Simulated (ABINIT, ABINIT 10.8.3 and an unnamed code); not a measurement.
## CsAsF6 (R-3): one GW calculation in two programs

Aim: repeat a many-body step on CsAsF6 (R-3) in a second program.

Main program and level: ABINIT 10.8.3 and the unnamed code; PBEsol and many-body steps on it, plane waves.

## (1) Set-up

Symmetry: R-3, No. 148, trigonal system. The conventional cell has a = 7.712 Å, b = 7.712 Å, c = 7.866 Å, α = 90.00°, β = 90.00°, γ = 120.00°. Nearest to Cs lie 12 F at 3.10 to 3.24 Å. As has 6 F at 1.75 Å nearest. Nearest to F lie 1 As at 1.75 Å and 2 Cs at 3.10 to 3.24 Å. Farther neighbours and most contacts between anions are not listed.

The cell and positions are those that the Materials Project relaxed with its own functionals (PBE, PBE+U or r2SCAN), kept fixed. Spin-orbit coupling is left out unless a step names it.

## (2) Empty states on the mesh, 2×2×2 mesh, 484 bands

This step: ABINIT 10.8.3; DFT, PBEsol, plane waves, norm-conserving pseudopotentials.

The sums over transitions need many empty states on a uniform mesh; this step solves for them.

Contents of run.abi:

```
acell 3*1.0 Angstrom
rprim 
  3.855859826403 2.226181708716 2.622049894613
  -3.855859826403 2.226181708716 2.622049894613
  -0.000000000000 -4.452363417478 2.622049894574
ntypat 3
znucl 55 33 9
natom 8
typat 1 2 3 3 3 3 3 3
xred 
  0.500000000000 0.500000000000 0.500000000000
  -0.000000000000 -0.000000000000 -0.000000000000
  0.189597360000 0.275478300000 0.922344570000
  0.275478300000 0.922344570000 0.189597360000
  0.077655430000 0.810402640000 0.724521700000
  0.724521700000 0.077655430000 0.810402640000
  0.810402640000 0.724521700000 0.077655430000
  0.922344570000 0.189597360000 0.275478300000
pp_dirpath "pseudos"
pseudos "Cs.upf, As.upf, F.upf"
ecut 44
ngkpt 2 2 2
nshiftk 1
shiftk 0 0 0
kptopt 1
chksymbreak 0
iscf -2
irdden 1
istwfk *1
nband 484
nbdbuf 44
tolwfr 1e-09
nstep 60
prtvol 0
indata_prefix "in"
outdata_prefix "out"
tmpdata_prefix "tmp"
```

The run is started by

```console
> OMP_NUM_THREADS=1 mpirun -n 8 abinit run.abi > log
```

Numbers of over 12 decimals in the logs are rounded to 6 here.

Log:

```text
.Version 10.8.3 of ABINIT. v10.8.2 released Aug 2026.

 Symmetries : space group R-3 (#148); Bravais hR (rhombohedral)
[... echo of the input left out ...]
== DATASET  1 ==================================================================
-   mpi_nproc: 8, omp_nthreads: 1 (-1 if OMP is not activated)
-    --> not optimal distribution: autoparal keyword recommended in input file <--

--- !DatasetInfo
iteration_state: {dtset: 1, }
dimensions: {natom: 8, nkpt: 4, mband: 484, nsppol: 1, nspinor: 1, nspden: 1, mpw: 12752, }
cutoff_energies: {ecut:  44.0, pawecutdg:  -1.0, }
[...]
4.43643    4.47199    4.47200    4.47753    4.49666    4.49673    4.50365    4.50791
   4.50829    4.51388    4.51399    4.51676    4.51895    4.53880    4.54090    4.54518
   4.55395    4.56971    4.57833    4.58196
 prteigrs : prtvol=0 or 1, do not print more k-points.

== END DATASET(S) ==============================================================
================================================================================

 -outvars: echo values of variables after computation  --------
            nband         484
             nkpt           4
          spgroup         148
 [... the other variables as echoed above ...]

 Calculation completed.
```

The job ended after 6.9 min (8 MPI ranks of Arm Neoverse V2, shared host; peak memory 1.3 GiB; 55 min of CPU time).

Numbers from this step:

| Property | Result |
| --- | --- |
| gap | 5.678 eV |
| k of the valence top | 0, 0, 0 |
| k of the conduction bottom | 0, 0, 0 |
| least direct gap | 5.678 eV |
| k points computed | 4 |
| lowest point of the top converged band, above the valence top | 117.1227 eV |

On this mesh the gap is 5.678 eV.

The density comes from a self-consistent run that is not shown.

## (3) Screening, 2×2×2 mesh, 201 bands, screening to 141.5 eV

The RPA dielectric matrix is built and inverted for each q.

This step: RPA screening on PBEsol, plane waves, norm-conserving pseudopotentials.

run.abi: that of step 2 with these lines changed.

```diff
@@ -26,10 +26,11 @@
 chksymbreak 0
-iscf -2
-irdden 1
 istwfk *1
-nband 484
-nbdbuf 44
-tolwfr 1e-09
-nstep 60
-prtvol 0
+occopt 1
+irdwfk 1
+optdriver 3
+nband 201
+ecuteps 5.2
+inclvkb 2
+awtr 1
+symchi 1
 indata_prefix "in"
```

Log:

```text
.Version 10.8.3 of ABINIT. v10.8.2 released Aug 2026.

 Symmetries : space group R-3 (#148); Bravais hR (rhombohedral)
[... echo of the input left out ...]
== DATASET  1 ==================================================================
-   mpi_nproc: 8, omp_nthreads: 1 (-1 if OMP is not activated)

--- !DatasetInfo
iteration_state: {dtset: 1, }
dimensions: {natom: 8, nkpt: 4, mband: 201, nsppol: 1, nspinor: 1, nspden: 1, mpw: 12752, }
cutoff_energies: {ecut:  44.0, pawecutdg:  -1.0, }
electrons: {nelect:   7.40000000E+01, charge:   0.00000000E+00, occopt:   1.00000000E+00, tsmear:   1.00000000E-02, }

 SCREENING: Calculation of the susceptibility and dielectric matrices

 Based on a program developped by R.W. Godby, V. Olevano, G. Onida, and L. Reining.
 Incorporated in ABINIT by V. Olevano, G.-M. Rignanese, and M. Torrent.
.Using double precision arithmetic ; gwpc =  8

[... cell and pseudopotentials left out ...]
--------------------------------------------------------------------------------

 ==== K-mesh for the wavefunctions ====
 Number of points in the irreducible wedge :     4
[... list of points left out ...]
 Together with  6 symmetry operations and time-reversal symmetry
 yields     8 points in the full Brillouin Zone.

 ==== Q-mesh for the screening function ====
 Number of points in the irreducible wedge :     4
[... list of points left out ...]
 Together with  6 symmetry operations and time-reversal symmetry
 yields     8 points in the full Brillouin Zone.

 setmesh: FFT mesh size selected  =    40x   40x   40
          total number of points  =        64000

 vcoul_init : cutoff-mode = AUXILIARY_FUNCTION
 q-points for optical limit:   1
     1)      0.000010    0.000020    0.000030

- screening: taking advantage of time-reversal symmetry
- Maximum band index for partially occupied states nbvw = 37
- Remaining bands to be divided among processors   nbcw = 164
- Number of bands treated by each node ~20

 Number of electrons calculated from density =   74.0000; Expected =   74.0000
 average of density, n =  0.081201
 r_s =    1.4326
 omega_plasma =   27.4876 [eV]

 calculating chi0 at frequencies [eV] :
  1    0.000000E+00    0.000000E+00
  2    0.000000E+00    2.748756E+01

--------------------------------------------------------------------------------
  q-point number  1        q = ( 0.000000, 0.000000, 0.000000) [r.l.u.]
--------------------------------------------------------------------------------
[... chi0 elements left out ...]
 For q-point:  0.000010 0.000020 0.000030
  dielectric constant =   2.0199
  dielectric constant without local fields =   2.2944

  Average fulfillment of the sum rule on Im[epsilon] for q-point    1 :     46.47  [%]
[... wings left out ...]
  q-point number  2        q = ( 0.500000, 0.000000, 0.000000) [r.l.u.]
--------------------------------------------------------------------------------
[... chi0 elements left out ...]
  Average fulfillment of the sum rule on Im[epsilon] for q-point    2 :     50.87  [%]

 [... 2 further q-points ...]
```

The job ended after 73 s (8 MPI ranks; peak memory 4.3 GiB; 9.7 min of CPU time).

Numbers from this step:

```
ε∞ with local fields, on this mesh, along the program's q direction : 2.020
the same without local fields                                       : 2.294
plasma frequency                                                    : 27.49 eV
plane waves in the screening matrix                                 : 497
```

Local fields lower ε∞ by 12 %. On a Γ-centred mesh this coarse the value itself is usually too large, while a short band sum pulls it down.

## (4) ABINIT, norm-conserving, Godby-Needs plasmon pole

The self-energy is evaluated for the states that the input lists, and the levels follow from it, in one-shot runs by the linearised quasiparticle equation.

This step: G0W0 on PBEsol, plane waves, norm-conserving pseudopotentials.

run.abi: that of step 3 with these lines changed.

```diff
@@ -29,8 +29,15 @@
 irdwfk 1
-optdriver 3
+optdriver 4
 nband 201
+gwcalctyp 0
+ecutsigx 44
+symsigma 1
+nkptgw 1
+kptgw 
+  0.0000000000 0.0000000000 0.0000000000
+bdgw 
+  35 39
 ecuteps 5.2
-inclvkb 2
-awtr 1
-symchi 1
+irdscr 1
+ppmodel 1
 indata_prefix "in"
```

Log:

```text
.Version 10.8.3 of ABINIT. v10.8.2 released Aug 2026.

 Symmetries : space group R-3 (#148); Bravais hR (rhombohedral)
[... echo of the input left out ...]
== DATASET  1 ==================================================================
-   mpi_nproc: 8, omp_nthreads: 1 (-1 if OMP is not activated)

--- !DatasetInfo
iteration_state: {dtset: 1, }
dimensions: {natom: 8, nkpt: 4, mband: 201, nsppol: 1, nspinor: 1, nspden: 1, mpw: 12752, }
cutoff_energies: {ecut:  44.0, pawecutdg:  -1.0, }
electrons: {nelect:   7.40000000E+01, charge:   0.00000000E+00, occopt:   1.00000000E+00, tsmear:   1.00000000E-02, }

 SIGMA: Calculation of the GW corrections

 Based on a program developped by R.W. Godby, V. Olevano, G. Onida, and L. Reining.
 Incorporated in ABINIT by V. Olevano, G.-M. Rignanese, and M. Torrent.
.Using double precision arithmetic ; gwpc =  8

[... cell and pseudopotentials left out ...]
--------------------------------------------------------------------------------

 ==== K-mesh for the wavefunctions ====
 Number of points in the irreducible wedge :     4
[... list of points left out ...]
 Together with  6 symmetry operations and time-reversal symmetry
 yields     8 points in the full Brillouin Zone.

 ==== Q-mesh for screening function ====
 Number of points in the irreducible wedge :     4
[... list of points left out ...]
 Together with  6 symmetry operations and time-reversal symmetry
 yields     8 points in the full Brillouin Zone.

 vcoul_init : cutoff-mode = AUXILIARY_FUNCTION
 q-points for optical limit:   1
     1)      0.000010    0.000020    0.000030
 setmesh: FFT mesh size selected  =    60x   60x   60
          total number of points  =       216000

 Number of electrons calculated from density =   74.0000; Expected =   74.0000
 average of density, n =  0.081201
 r_s =    1.4326
 omega_plasma =   27.4876 [eV]

 === KS Band Gaps ===
  >>>> For spin  1
   Minimum direct gap =   5.6780 [eV], located at k-point      :   0.0000  0.0000  0.0000
   Fundamental gap    =   5.6780 [eV], Top of valence bands at :   0.0000  0.0000  0.0000
                                       Bottom of conduction at :   0.0000  0.0000  0.0000
 SIGMA fundamental parameters:
 PLASMON POLE MODEL  1
 number of plane-waves for SigmaX                12717
 number of plane-waves for SigmaC and W            497
 number of plane-waves for wavefunctions         12717
 number of bands                                   201
 number of independent spin polarizations            1
 number of spinorial components                      1
 number of k-points in IBZ                           4
 number of q-points in IBZ                           4
 number of symmetry operations                       6
 number of k-points in BZ                            8
 number of q-points in BZ                            8
 number of frequencies for dSigma/dE                 9
 frequency step for dSigma/dE [eV]                0.25
 number of omega for Sigma on real axis              0
 max omega for Sigma on real axis  [eV]           0.00
 zcut for avoiding poles [eV]                     0.10

 EPSILON^-1 parameters (SCR file):
 dimension of the eps^-1 matrix on file            497
 dimension of the eps^-1 matrix used               497
 number of plane-waves for wavefunctions         12717
 number of bands                                   201
 number of q-points in IBZ                           4
 number of frequencies                               2
 number of real frequencies                          1
 number of imag frequencies                          1

 matrix elements of self-energy operator (all in [eV])

 Perturbative Calculation

--- !SelfEnergy_ee
iteration_state: {dtset: 1, }
kpoint     : [   0.000,    0.000,    0.000, ]
spin       : 1
KS_gap     :    5.678
QP_gap     :   10.351
Delta_QP_KS:    4.673
data: !SigmaeeData |
     Band     E0 <VxcDFT>   SigX SigC(E0)      Z dSigC/dE  Sig(E)    E-E0       E
       35  -1.889 -22.522 -30.392   5.242   0.814  -0.228 -24.661  -2.139  -4.028
       36  -1.889 -22.522 -30.392   5.242   0.814  -0.228 -24.661  -2.139  -4.028
       37  -1.636 -22.969 -30.875   5.312   0.814  -0.229 -25.080  -2.111  -3.746
       38   4.042 -18.327 -13.375  -1.988   0.864  -0.157 -15.765   2.562   6.604
       39   8.175 -11.625  -6.779  -2.628   0.885  -0.129  -9.661   1.964  10.139

== END DATASET(S) ==============================================================
================================================================================

 -outvars: echo values of variables after computation  --------
           etotal      0.0000000000E+00
            nband         201
             nkpt           4
          spgroup         148
 [... the other variables as echoed above ...]

 Calculation completed.
```

The job ended after 9.1 s (8 MPI ranks; peak memory 1.8 GiB).

Numbers from this step:

```yaml
g0w0_gap_on_the_points_computed: 10.35 eV
starting_gap_on_the_mesh: 5.678 eV
k_of_the_valence_top: 0, 0, 0
k_of_the_conduction_bottom: 0, 0, 0
z_at_the_valence_top: 0.814
z_at_the_conduction_bottom: 0.864
least_direct_g0w0_gap_on_the_computed_points: 10.35 eV
```

The gap on the mesh goes from 5.68 eV to 10.35 eV, a correction of +4.67 eV.

## (5) Screening, 2×2×2 mesh, 201 bands, screening to 141.5 eV

This step: RPA screening on PBEsol, plane waves, norm-conserving pseudopotentials.

run.abi: that of step 4 with these lines changed.

```diff
@@ -29,15 +29,14 @@
 irdwfk 1
-optdriver 4
+optdriver 3
 nband 201
-gwcalctyp 0
-ecutsigx 44
-symsigma 1
-nkptgw 1
-kptgw 
-  0.0000000000 0.0000000000 0.0000000000
-bdgw 
-  35 39
 ecuteps 5.2
-irdscr 1
-ppmodel 1
+inclvkb 2
+awtr 1
+symchi 1
+gwcalctyp 2
+nfreqre 16
+freqremax 40 eV
+nfreqim 8
+spmeth 1
+nomegasf 120
 indata_prefix "in"
```

Log:

```text
.Version 10.8.3 of ABINIT. v10.8.2 released Aug 2026.

 Symmetries : space group R-3 (#148); Bravais hR (rhombohedral)
[... echo of the input left out ...]
== DATASET  1 ==================================================================
-   mpi_nproc: 8, omp_nthreads: 1 (-1 if OMP is not activated)

--- !DatasetInfo
iteration_state: {dtset: 1, }
dimensions: {natom: 8, nkpt: 4, mband: 201, nsppol: 1, nspinor: 1, nspden: 1, mpw: 12752, }
cutoff_energies: {ecut:  44.0, pawecutdg:  -1.0, }
electrons: {nelect:   7.40000000E+01, charge:   0.00000000E+00, occopt:   1.00000000E+00, tsmear:   1.00000000E-02, }

 SCREENING: Calculation of the susceptibility and dielectric matrices

 Based on a program developped by R.W. Godby, V. Olevano, G. Onida, and L. Reining.
 Incorporated in ABINIT by V. Olevano, G.-M. Rignanese, and M. Torrent.
.Using double precision arithmetic ; gwpc =  8

[... cell and pseudopotentials left out ...]
--------------------------------------------------------------------------------

 ==== K-mesh for the wavefunctions ====
 Number of points in the irreducible wedge :     4
[... list of points left out ...]
 Together with  6 symmetry operations and time-reversal symmetry
 yields     8 points in the full Brillouin Zone.

 ==== Q-mesh for the screening function ====
 Number of points in the irreducible wedge :     4
[... list of points left out ...]
 Together with  6 symmetry operations and time-reversal symmetry
 yields     8 points in the full Brillouin Zone.

 setmesh: FFT mesh size selected  =    40x   40x   40
          total number of points  =        64000

 vcoul_init : cutoff-mode = AUXILIARY_FUNCTION
 q-points for optical limit:   1
     1)      0.000010    0.000020    0.000030

- screening: taking advantage of time-reversal symmetry
- Maximum band index for partially occupied states nbvw = 37
- Remaining bands to be divided among processors   nbcw = 164
- Number of bands treated by each node ~20

 Number of electrons calculated from density =   74.0000; Expected =   74.0000
 average of density, n =  0.081201
 r_s =    1.4326
 omega_plasma =   27.4876 [eV]

 calculating chi0 at frequencies [eV] :
  1    0.000000E+00    0.000000E+00
  2    2.666667E+00    0.000000E+00
  3    5.333333E+00    0.000000E+00
[...]
23    0.000000E+00    7.000602E+01
 24    0.000000E+00    9.856924E+01

--------------------------------------------------------------------------------
  q-point number  1        q = ( 0.000000, 0.000000, 0.000000) [r.l.u.]
--------------------------------------------------------------------------------
[... chi0 elements left out ...]
  [... further frequencies ...]

 No. of calculated frequencies >  15, stop printing
 For q-point:  0.000010 0.000020 0.000030
  dielectric constant =   2.0289
  dielectric constant without local fields =   2.3077

  Average fulfillment of the sum rule on Im[epsilon] for q-point    1 :     46.47  [%]
[... wings left out ...]
  q-point number  2        q = ( 0.500000, 0.000000, 0.000000) [r.l.u.]
--------------------------------------------------------------------------------
[... chi0 elements left out ...]
  [... further frequencies ...]

 No. of calculated frequencies >  15, stop printing
  Average fulfillment of the sum rule on Im[epsilon] for q-point    2 :     50.88  [%]

 [... 2 further q-points ...]
```

The job ended after 85 s (8 MPI ranks; peak memory 7.8 GiB).

Numbers from this step:

```yaml
eps_infinity_with_local_fields_on_this_mesh_along_the_program_s_q_direction: 2.029
the_same_without_local_fields: 2.308
plasma_frequency: 27.49 eV
plane_waves_in_the_screening_matrix: 497
```

(Continued in part 2 of 3.)

[Paths, hosts, dates, memory and timing lines, banners, echoed tables and standing remarks are left out of the program output.]

[Logs are printed without paths, hosts, clocks, repeated set-up lines and the standing remarks that a program may print on its own settings, such as how far it seeks lower states.]

[Runs of the session that timed out or met a known fault of the program may be left out.]

[Hosts, paths, dates, database ids (printed as entryN), source tags and the programs' standing remarks are cut or masked in the printed files.]

[G0W0 gaps are taken among the corrected bands and points alone; a level outside them can change the order at an edge.]

[Where the unnamed code stands beside ABINIT at settings called matched, ABINIT's density can come from a denser mesh and the files from another edition; pairs whose starting gaps differed by over 0.03 eV were left out, so agreement reads better than it is.]
